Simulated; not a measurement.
## EuZn2P2: parallel and opposed starts

A self-consistent run ends on one state, which hangs on the start. Several orders of EuZn2P2 are therefore started and their energies compared.

Method: LDA with U = 6 eV on Eu f; plane-wave spin-polarised DFT, collinear, default PAW files, self-consistent single point.

**Measured values to reproduce.**

For EuZn2P2, trigonal CaAl2Si2-type (oriented single crystal grown from Sn flux, 2 K), “Superexchange Interaction in Insulating EuZn2P2” (2023, arxiv:2307.11924) gives, by SQUID magnetisation isotherm: moment (saturated moment per Eu) 6.8 μB [field-saturated moment (14-24 kOe), not the zero-field ordered moment].

**1. Starting point**

The structure is trigonal, space group P-3m1 (No. 164). The conventional cell has a = 4.064 Å, b = 4.064 Å, c = 6.911 Å, α = 90.00°, β = 90.00°, γ = 120.00°. Nearest to Eu lie 6 P at 3.00 Å. Nearest to Zn lie 4 P at 2.44 to 2.51 Å. P has 4 Zn at 2.44 to 2.51 Å and 3 Eu at 3.00 Å nearest. Farther neighbours are not listed.

**2. Run 1 (ferro +)**

The density is converged from the given moments; the state reached depends on that start.

All moments start parallel, the simplest order.

input.yaml reads:

```yaml
crystal:
  lattice:
    - [4.0641881185, 0.0, 0.0]
    - [-2.0320940593, 3.5196901564, 0.0]
    - [0.0, 0.0, 6.91072704]
  atoms:
    - { symbol: Eu, position: [0.0, 0.0, 0.0], spin: 7.0 }
    - { symbol: Zn, position: [0.66666667, 0.33333333, 0.36594143] }
    - { symbol: Zn, position: [0.33333333, 0.66666667, 0.63405857] }
    - { symbol: P, position: [0.66666667, 0.33333333, 0.72976618] }
    - { symbol: P, position: [0.33333333, 0.66666667, 0.27023382] }
magnetization:
  spin_polarized: true
kpoints:
  mp_grid: { grid: [12, 12, 6] }
hamiltonian:
  xc: lda
  hubbard:
    sites: [{ species: Eu, l: f, u_eff: 6.0 }]
    projectors: ortho-atomic
scf:
  occupations: { method: fermi_dirac, width: 0.1 }
  lower_state_search: "off"
checkpoint:
  write: ground.run
  compress: false
  write_wavefunctions: false
  write_every: 100000
```

Run with:

```console
> dft run input.yaml --threads 4 --pin off --max-ram 8192MiB --backend cpu --events-out ev --progress --plain --runs-dir out
```

Numbers of over 12 decimals in the logs are rounded to 6 here.

Output:

```text
Engine: dft, aarch64-unknown-linux-gnu
Pseudopotentials: kind: paw
Pseudopotential: Eu, paw, valence charge 17, recommended cutoff 420 eV (normal), Eu.paw
Pseudopotential: Zn, paw, valence charge 12, recommended cutoff 420 eV (normal), Zn.paw
Pseudopotential: P, paw, valence charge 5, recommended cutoff 420 eV (normal), P.paw
Functional definition: SPW92
  exchange = slater_x
  correlation = pw_c
Crystal: 5 atoms, lattice volume = 98.856 Å³
Basis set: ecut = 420 eV, 1955 PW (Γ)
Bands: 35, of which v1, the nominal top of the filled ones, is band 26 counted from 1 (25 counted from 0)
Symmetry: 12 space group operations
Space group: P-3m1 (ITA 164), of the structure as read, at distance tolerance 4.6e-5 Å
Magnetic group: BNS 164.85 (UNI 1315), of the structure as read, at distance tolerance 4.6e-5 Å
k-points: 100 of 864
Non-local potential: Eu, projectors of the file, l = 0: 3, l = 1: 2, l = 2: 2, l = 3: 3
Non-local potential: Zn, projectors of the file, l = 0: 2, l = 1: 2, l = 2: 3, l = 3: 1
Non-local potential: P, projectors of the file, l = 0: 2, l = 1: 2, l = 2: 2
PAW form: soft (Blöchl's): semilocal exchange-correlation on the pseudo side does not see the compensation charge
PAW frozen core: Eu, regenerated for the run's functional, and the local potential with it (the file was generated under x = pbe(κ = 0.804, μ = 0.219515), c = pbe(β = 0.066725))
PAW frozen core: Zn, regenerated for the run's functional, and the local potential with it (the file was generated under x = pbe(κ = 0.804, μ = 0.219515), c = pbe(β = 0.066725))
PAW frozen core: P, regenerated for the run's functional, and the local potential with it (the file was generated under x = pbe(κ = 0.804, μ = 0.219515), c = pbe(β = 0.066725))
PAW one-centre angular grid: Eu, 590 points (default); XC on 64 Gauss nodes
PAW one-centre angular grid: Zn, 590 points (default); XC on 64 Gauss nodes
PAW one-centre angular grid: P, 110 points (default); XC on 64 Gauss nodes
Initial density: superposition of atomic densities (chi_scale 0.1, normalization cell)
Starting moments: Σ|m| = 7 μB on 1 of 5 sites
Initial wavefunctions: pseudopotential atomic-orbital guess
Functional: x = slater, c = lda
SCF iter   1: F=—  HF=-16513.574760 eV  |F-HF|=—  |Δ(HF+E_count)|=         —  Δρ=2.10e-1 (↑2.10e-1 ↓1.57e-1)  dr2=9.55e0  dr2_m=2.99e1  M=7.012 μB ∫|m|=7.513 μB  β_m=1.00  ethr=3.10e-3  ⟨swp⟩=7.1  Hψ=33353  notcnv=0
preconditioner: auto → Kerker (q_TF=auto, 2.443 Å⁻¹)  [metal: Δε(μ)=0.145 eV  Ē_g=10.103 eV  σ=0.100 eV  W_gap=0.33  n_scr=22 (ndim 8)  ℏωp=26.1 eV  f_vac=0.000  D(μ)=0.16/eV (n_scr^D=0)]
spin=Collinear: Kerker preconditioning applied to the charge; magnetization (m = ρ↑ − ρ↓) channel mixes plain (no charge-response kernel on spin).
SCF iter   2: F=—  HF=-16505.417506 eV  |F-HF|=—  |Δ(HF+E_count)|=    8.16e0  Δρ=3.99e-2 (↑3.99e-2 ↓1.99e-2)  dr2=3.55e0  dr2_m=5.60e-1  M=7.001 μB ∫|m|=7.311 μB  β_m=1.00  ethr=3.10e-3  ⟨swp⟩=3.1  Hψ=18558  notcnv=0  defer=551
SCF iter   3: F=—  HF=-16507.714068 eV  |F-HF|=—  |Δ(HF+E_count)|=    2.30e0  Δρ=9.94e-3 (↑9.94e-3 ↓8.09e-3)  dr2=1.00e0  dr2_m=5.70e-3  M=7.000 μB ∫|m|=7.224 μB  β_m=1.00  ethr=3.10e-3  ⟨swp⟩=3.2  Hψ=15826  notcnv=0  defer=481
SCF iter   4: F=—  HF=-16510.323562 eV  |F-HF|=—  |Δ(HF+E_count)|=    2.61e0  Δρ=7.23e-3 (↑7.23e-3 ↓3.60e-3)  dr2=1.09e-1  dr2_m=1.36e-2  M=6.999 μB ∫|m|=7.184 μB  β_m=0.30  ethr=1.97e-3  ⟨swp⟩=3.5  Hψ=15184  notcnv=0  defer=481
SCF iter   5: F=—  HF=-16512.344926 eV  |F-HF|=—  |Δ(HF+E_count)|=    2.02e0  Δρ=4.68e-3 (↑2.37e-3 ↓4.68e-3)  dr2=5.63e-2  dr2_m=5.48e-3  M=7.000 μB ∫|m|=7.176 μB  β_m=1.00  ethr=2.13e-4  ⟨swp⟩=2.5  Hψ=14077  notcnv=0  defer=436
SCF iter   6: F=—  HF=-16512.985471 eV  |F-HF|=—  |Δ(HF+E_count)|=   6.41e-1  Δρ=3.79e-3 (↑3.79e-3 ↓1.85e-3)  dr2=2.08e-2  dr2_m=4.21e-3  M=6.999 μB ∫|m|=7.156 μB  β_m=0.30  ethr=1.10e-4  ⟨swp⟩=2.6  Hψ=13583  notcnv=0  defer=436
SCF iter   7: F=—  HF=-16513.224819 eV  |F-HF|=—  |Δ(HF+E_count)|=   2.39e-1  Δρ=2.27e-3 (↑2.27e-3 ↓1.43e-3)  dr2=4.75e-3  dr2_m=2.41e-3  M=6.999 μB ∫|m|=7.150 μB  β_m=0.30  ethr=4.08e-5  ⟨swp⟩=2.3  Hψ=13566  notcnv=0  defer=436
SCF iter   8: F=—  HF=-16513.338685 eV  |F-HF|=—  |Δ(HF+E_count)|=   1.14e-1  Δρ=1.72e-3 (↑1.44e-3 ↓1.72e-3)  dr2=4.06e-3  dr2_m=7.07e-4  M=6.999 μB ∫|m|=7.153 μB  β_m=1.00  ethr=9.31e-6  ⟨swp⟩=2.0  Hψ=12064  notcnv=0  defer=436
SCF iter   9: F=—  HF=-16513.394295 eV  |F-HF|=—  |Δ(HF+E_count)|=   5.56e-2  Δρ=6.50e-4 (↑6.02e-4 ↓6.50e-4)  dr2=7.61e-4  dr2_m=8.72e-5  M=6.999 μB ∫|m|=7.151 μB  β_m=1.00  ethr=7.95e-6  ⟨swp⟩=2.0  Hψ=13266  notcnv=0  defer=436
SCF iter  10: F=—  HF=-16513.416836 eV  |F-HF|=—  |Δ(HF+E_count)|=   2.25e-2  Δρ=4.91e-4 (↑4.91e-4 ↓1.60e-4)  dr2=1.56e-4  dr2_m=8.06e-5  M=6.999 μB ∫|m|=7.150 μB  β_m=0.30  ethr=1.49e-6  ⟨swp⟩=2.0  Hψ=10398  notcnv=0  defer=436
SCF iter  11: F=—  HF=-16513.427706 eV  |F-HF|=—  |Δ(HF+E_count)|=   1.09e-2  Δρ=2.20e-4 (↑1.38e-4 ↓2.20e-4)  dr2=4.90e-5  dr2_m=1.37e-5  M=6.999 μB ∫|m|=7.151 μB  β_m=0.30  ethr=3.05e-7  ⟨swp⟩=2.0  Hψ=11772  notcnv=0  defer=436
Mixer restart at iter 11: flushing history
spin-set hold released at iteration 11 (settled: charge residual and site-moment steps within their bounds): the magnetisation degrees of freedom join the quasi-Newton model from the next iteration; the mixer history was flushed
SCF iter  12: F=—  HF=-16513.433327 eV  |F-HF|=—  |Δ(HF+E_count)|=   5.62e-3  Δρ=2.27e-4 (↑1.38e-4 ↓2.27e-4)  dr2=2.29e-5  dr2_m=2.34e-5  M=6.999 μB ∫|m|=7.151 μB  β_m=0.64  ethr=9.60e-8  ⟨swp⟩=2.0  Hψ=12076  notcnv=0  defer=436
SCF iter  13: F=—  HF=-16513.439014 eV  |F-HF|=—  |Δ(HF+E_count)|=   5.69e-3  Δρ=1.34e-4 (↑1.34e-4 ↓9.77e-5)  dr2=1.92e-6  dr2_m=1.20e-5  M=6.999 μB ∫|m|=7.149 μB  β_m=0.82  ethr=4.49e-8  ⟨swp⟩=3.0  Hψ=13964  notcnv=0  defer=436
SCF iter  14: F=—  HF=-16513.439021 eV  |F-HF|=—  |Δ(HF+E_count)|=   7.11e-6  Δρ=4.11e-5 (↑4.11e-5 ↓2.28e-5)  dr2=1.33e-6  dr2_m=6.60e-7  M=6.999 μB ∫|m|=7.150 μB  β_m=0.91  ethr=3.76e-9  ⟨swp⟩=2.0  Hψ=11705  notcnv=0  defer=436
SCF iter  15: F=—  HF=-16513.439022 eV  |F-HF|=—  |Δ(HF+E_count)|=   1.02e-6  Δρ=3.38e-5 (↑3.38e-5 ↓2.86e-5)  dr2=2.01e-6  dr2_m=6.97e-8  M=6.999 μB ∫|m|=7.150 μB  β_m=0.64  ethr=2.61e-9  ⟨swp⟩=2.0  Hψ=11348  notcnv=0  defer=436
SCF iter  16: F=-16513.439021 eV  HF=-16513.439021 eV  |F-HF|=1.47e-8  |Δ(HF+E_count)|=   1.22e-6  Δρ=3.31e-6 (↑3.31e-6 ↓3.23e-6)  dr2=6.66e-8  dr2_m=2.42e-9  M=6.999 μB ∫|m|=7.150 μB  ethr=1.96e-10  ⟨swp⟩=10.5  Hψ=37726  notcnv=0
SCF 1 converged in 16 iterations: F = -16513.439021 eV  dr2 = 6.66e-8
  greatest PAW one-centre occupation: 1.000 electrons in one spin orbital (limit 2), on the Eu atom at site 0 (counted from 0), in its partial waves of l = 0
SCF converged after 16 iterations
Magnetization: 6.9992 μB (28.9996 up, 22.0004 down)
Absolute magnetization: 7.1512 μB (∫|ρ↑−ρ↓|, with the PAW one-centre terms)
Spin contamination: 0.0164 ħ² per cell (⟨S²⟩ above its minimum at these occupations)
Per-site moments (μB) at R_I (Å): [(6.860799, 1.237051), (-0.00371099, 1.005632), (-0.00371099, 1.005632), (-0.024228, 1.005632), (-0.024228, 1.005632)]
Free energy (F): -16513.439021 eV
Harris-Foulkes:  -16513.439021 eV  (|F-HF|=1.47e-8)
Internal energy: -16513.434482 eV  (E = F + TS)
E sigma→0 (E₀):  -16513.436752 eV
Entropy (-TS):   -0.004539 eV (-0.908 meV/atom)
Fermi energy:    9.805817 eV
--- Per-component energies (eV) ---
  E_band       = 69.831993
  E_kinetic    = 756.484889
  E_local      = -5653.469549  (includes V_loc(G=0)·N_el)
  E_nonlocal   = 1786.418071
  E_hartree    = 2336.438870
  E_xc         = -570.436135
  E_vxc        = -433.041469  (∫ρ·V_xc dr)
  E_hubbard    = 0.225380  (on-site DFT+U / exact-exchange correction)
  E_vhub       = -20.403982  (the Hubbard potential's part of the band-sum identity)
  E_paw        = -10781.695778  (= ΣΔE_a)
  E_vpaw       = -1039.035739  (= ΣTr[D̂ρ^β])
  E_aug_tail   = -0.000734  (compensation charges beyond the density's cutoff)
  E_ewald      = -4391.883370
  E_core_change = 4.483874  (= ΣΔE_core)
  E_smearing   = -0.004539  (= −TS)
  E_closure    = 0.000000  (closes the sum)
  Σ components = -16513.439021   (vs F -16513.439021, Δ=0.00e0)
Occupation matrices written to <dir>
```

It took 19 s on 4 threads of Arm Neoverse V1, shared host; peak memory 0.86 GiB.

Site moment by atom:

| atom | site moment (μB) |
| --- | --- |
| Eu1 | 6.86 |
| Zn2 | 0.00 |
| Zn3 | 0.00 |
| P4 | -0.02 |
| P5 | -0.02 |

The run ends ferromagnetic, with moments up to 6.86 μB.

**3. Run 2 (antiferro q=(0,1/2,0) +−)**

Wavevectors q are in fractions of the reciprocal vectors of the first cell as typed.

Opposed moments come next; the k mesh has the same density, so that energies compare.

The cell is doubled to 10 atoms to hold this order.

input.yaml, the sections that differ from step 2:

```yaml
crystal:
  lattice:
    - [4.0641881185, 0.0, 0.0]
    - [-4.0641881186, 7.0393803128, 0.0]
    - [0.0, 0.0, 6.91072704]
  atoms:
    - { symbol: Eu, position: [0.0, 0.0, 0.0], spin: 7.0 }
    - { symbol: Eu, position: [0.0, 0.5, 0.0], spin: -7.0 }
    - { symbol: Zn, position: [0.66666667, 0.166666665, 0.36594143] }
    - { symbol: Zn, position: [0.66666667, 0.666666665, 0.36594143] }
    - { symbol: Zn, position: [0.33333333, 0.333333335, 0.63405857] }
    - { symbol: Zn, position: [0.33333333, 0.833333335, 0.63405857] }
    - { symbol: P, position: [0.66666667, 0.166666665, 0.72976618] }
    - { symbol: P, position: [0.66666667, 0.666666665, 0.72976618] }
    - { symbol: P, position: [0.33333333, 0.333333335, 0.27023382] }
    - { symbol: P, position: [0.33333333, 0.833333335, 0.27023382] }
kpoints:
  mp_grid: { grid: [12, 6, 6] }
# magnetization, hamiltonian, scf, checkpoint: as in step 2
```

Output:

```text
[...]
Crystal: 10 atoms, lattice volume = 197.712 Å³
Basis set: ecut = 420 eV, 3889 PW (Γ)
Bands: 70, of which v1, the nominal top of the filled ones, is band 51 counted from 1 (50 counted from 0)
Symmetry: 4 space group operations
[...]
k-points: 134 of 432
[...]
Starting moments: Σ|m| = 14 μB on 2 of 10 sites
Starting magnetic order: antiferromagnet; a translation exchanges its spin sublattices: spin-degenerate at every k-point
[...]
SCF iter   1: F=—  HF=-33027.296135 eV  |F-HF|=—  |Δ(HF+E_count)|=         —  Δρ=1.86e-1 (↑1.86e-1 ↓1.86e-1)  dr2=1.92e1  dr2_m=5.98e1  M=0.000 μB ∫|m|=14.741 μB  β_m=1.00  ethr=3.10e-3  ⟨swp⟩=7.1  Hψ=45338  notcnv=0  defer=49
[...]
spin=Collinear: Resta preconditioning applied to the charge; magnetization (m = ρ↑ − ρ↓) channel mixes plain (no charge-response kernel on spin).
SCF iter   2: F=—  HF=-33010.280420 eV  |F-HF|=—  |Δ(HF+E_count)|=    1.70e1  Δρ=2.98e-2 (↑2.98e-2 ↓2.98e-2)  dr2=5.00e0  dr2_m=1.04e0  M=0.000 μB ∫|m|=14.420 μB  β_m=1.00  ethr=3.10e-3  ⟨swp⟩=3.9  Hψ=28231  notcnv=0  defer=892
[...]
SCF iter   5: F=—  HF=-33024.691361 eV  |F-HF|=—  |Δ(HF+E_count)|=    4.02e0  Δρ=3.83e-3 (↑3.83e-3 ↓3.83e-3)  dr2=5.27e-2  dr2_m=1.60e-2  M=0.000 μB ∫|m|=14.215 μB  β_m=0.30  ethr=6.72e-5  ⟨swp⟩=3.0  Hψ=17813  notcnv=0  defer=908
[...]
spin-set hold released at iteration 5 (site moments contracting): the magnetisation degrees of freedom join the quasi-Newton model from the next iteration; the mixer history was flushed
SCF iter   6: F=—  HF=-33025.856440 eV  |F-HF|=—  |Δ(HF+E_count)|=    1.17e0  Δρ=3.64e-3 (↑3.64e-3 ↓3.64e-3)  dr2=2.73e-2  dr2_m=1.88e-2  M=0.000 μB ∫|m|=14.201 μB  β_m=0.62  ethr=5.16e-5  ⟨swp⟩=2.0  Hψ=16811  notcnv=0  defer=908
[...]
SCF iter  13: F=-33026.866244 eV  HF=-33026.866244 eV  |F-HF|=1.15e-8  |Δ(HF+E_count)|=   1.92e-7  Δρ=3.33e-6 (↑3.33e-6 ↓3.33e-6)  dr2=8.42e-8  dr2_m=1.78e-9  M=0.000 μB ∫|m|=14.180 μB  ethr=9.80e-11  ⟨swp⟩=18.7  Hψ=63254  notcnv=0
SCF 1 converged in 13 iterations: F = -33026.866244 eV  dr2 = 8.42e-8
[...]
SCF converged after 13 iterations
Magnetization: 0.0000 μB (51.0000 up, 51.0000 down)
Absolute magnetization: 14.1836 μB (∫|ρ↑−ρ↓|, with the PAW one-centre terms)
[...]
Per-site moments (μB) at R_I (Å): [(6.857621, 1.237051), (-6.857621, 1.237051), (0.0014621, 1.005632), (-0.0014621, 1.005632), (-0.0014621, 1.005632), (0.0014621, 1.005632), (-0.00450372, 1.005632), (0.00450372, 1.005632), (0.00450372, 1.005632), (-0.00450372, 1.005632)]
Free energy (F): -33026.866244 eV
[...]
Internal energy: -33026.859114 eV  (E = F + TS)
E sigma→0 (E₀):  -33026.862679 eV
Entropy (-TS):   -0.007130 eV (-0.713 meV/atom)
Fermi energy:    9.802020 eV
[...]
Occupation matrices written to <dir>
```

Run time: 55 s. Hardware: 4 threads; peak memory 2.8 GiB.

Site moment by atom:

| atom | site moment (μB) |
| --- | --- |
| Eu1 | 6.86 |
| Eu2 | -6.86 |
| Zn3 | 0.00 |
| Zn4 | 0.00 |
| Zn5 | 0.00 |
| Zn6 | 0.00 |
| P7 | 0.00 |
| P8 | 0.00 |
| P9 | 0.00 |
| P10 | 0.00 |

The run ends antiferromagnetic, with moments up to 6.86 μB, 1.18 meV an atom above the first run in free energy.

**4. Energies of the orders**

Lowest of the starts tried; no proof of the ground state. Ranking, by row:

| typed order | final state | order kept | energy over the lowest (meV an atom) | energy (meV a magnetic atom) | largest moment (μB) | net moment (μB a cell) | atoms |
| --- | --- | --- | --- | --- | --- | --- | --- |
| ferro + | ferromagnetic | yes | 0 | 0 | 6.861 | 6.999 | 5 |
| antiferro q=(0,1/2,0) +- | antiferromagnetic | yes | 1.18 | 5.899 | 6.858 | 0 | 10 |

**5. Results**

```
lowest state found                : ferromagnetic (typed ferro +)
largest site moment in that state : 6.86 μB
net moment a cell in that state   : 7 μB
next state                        : antiferromagnetic, 5.90 meV a magnetic atom higher
```

Of the runs that finished, the ferromagnetic state from the start «ferro +» lies lowest, with moments up to 6.86 μB, 5.9 meV a magnetic atom below the next, an antiferromagnetic state. The moments on Eu change by no more than 1 % between the orders, so they keep their size.

Caveats: Only 2 distinct collinear end states were compared; further patterns, canted and longer-period orders are not in the ranking. Computed site moments are spin alone, and a bulk measurement is set against the net moment of the parallel state; measured ones hold the orbital part as well. The cell is a computed entry of a database, at its computed volume; whether it is the phase that this substance takes at low temperature was not checked, so the results belong to this structure alone. The program's own search for lower states was off in the run that this rests on. The 4f shell is half filled, so it carries no orbital moment to first order.

Comparison with the measured values:

```
                                     quantity  measured  LDA with U = 6 eV on Eu f
moment (net of the parallel state, a Eu) (μB)       6.8              7.00 (+2.9 %)
```

Measured values from arxiv:2307.11924 (2023).

Verdict: The moment is off by +2.9 %. No cell relaxation is part of this session.

[Logs and program files are shortened in this print: banners, set-up blocks, solver, clock and traceback lines can be left out without a mark of their own.]

[Logs are printed without paths, hosts, clocks, repeated set-up lines and the standing remarks that a program may print on its own settings, such as how far it seeks lower states.]

[Hosts, paths, dates, database ids (printed as entryN), source tags and the programs' standing remarks are cut or masked in the printed files.]

[Where a cell is said to come from a database of computed structures, the database is the Materials Project.]
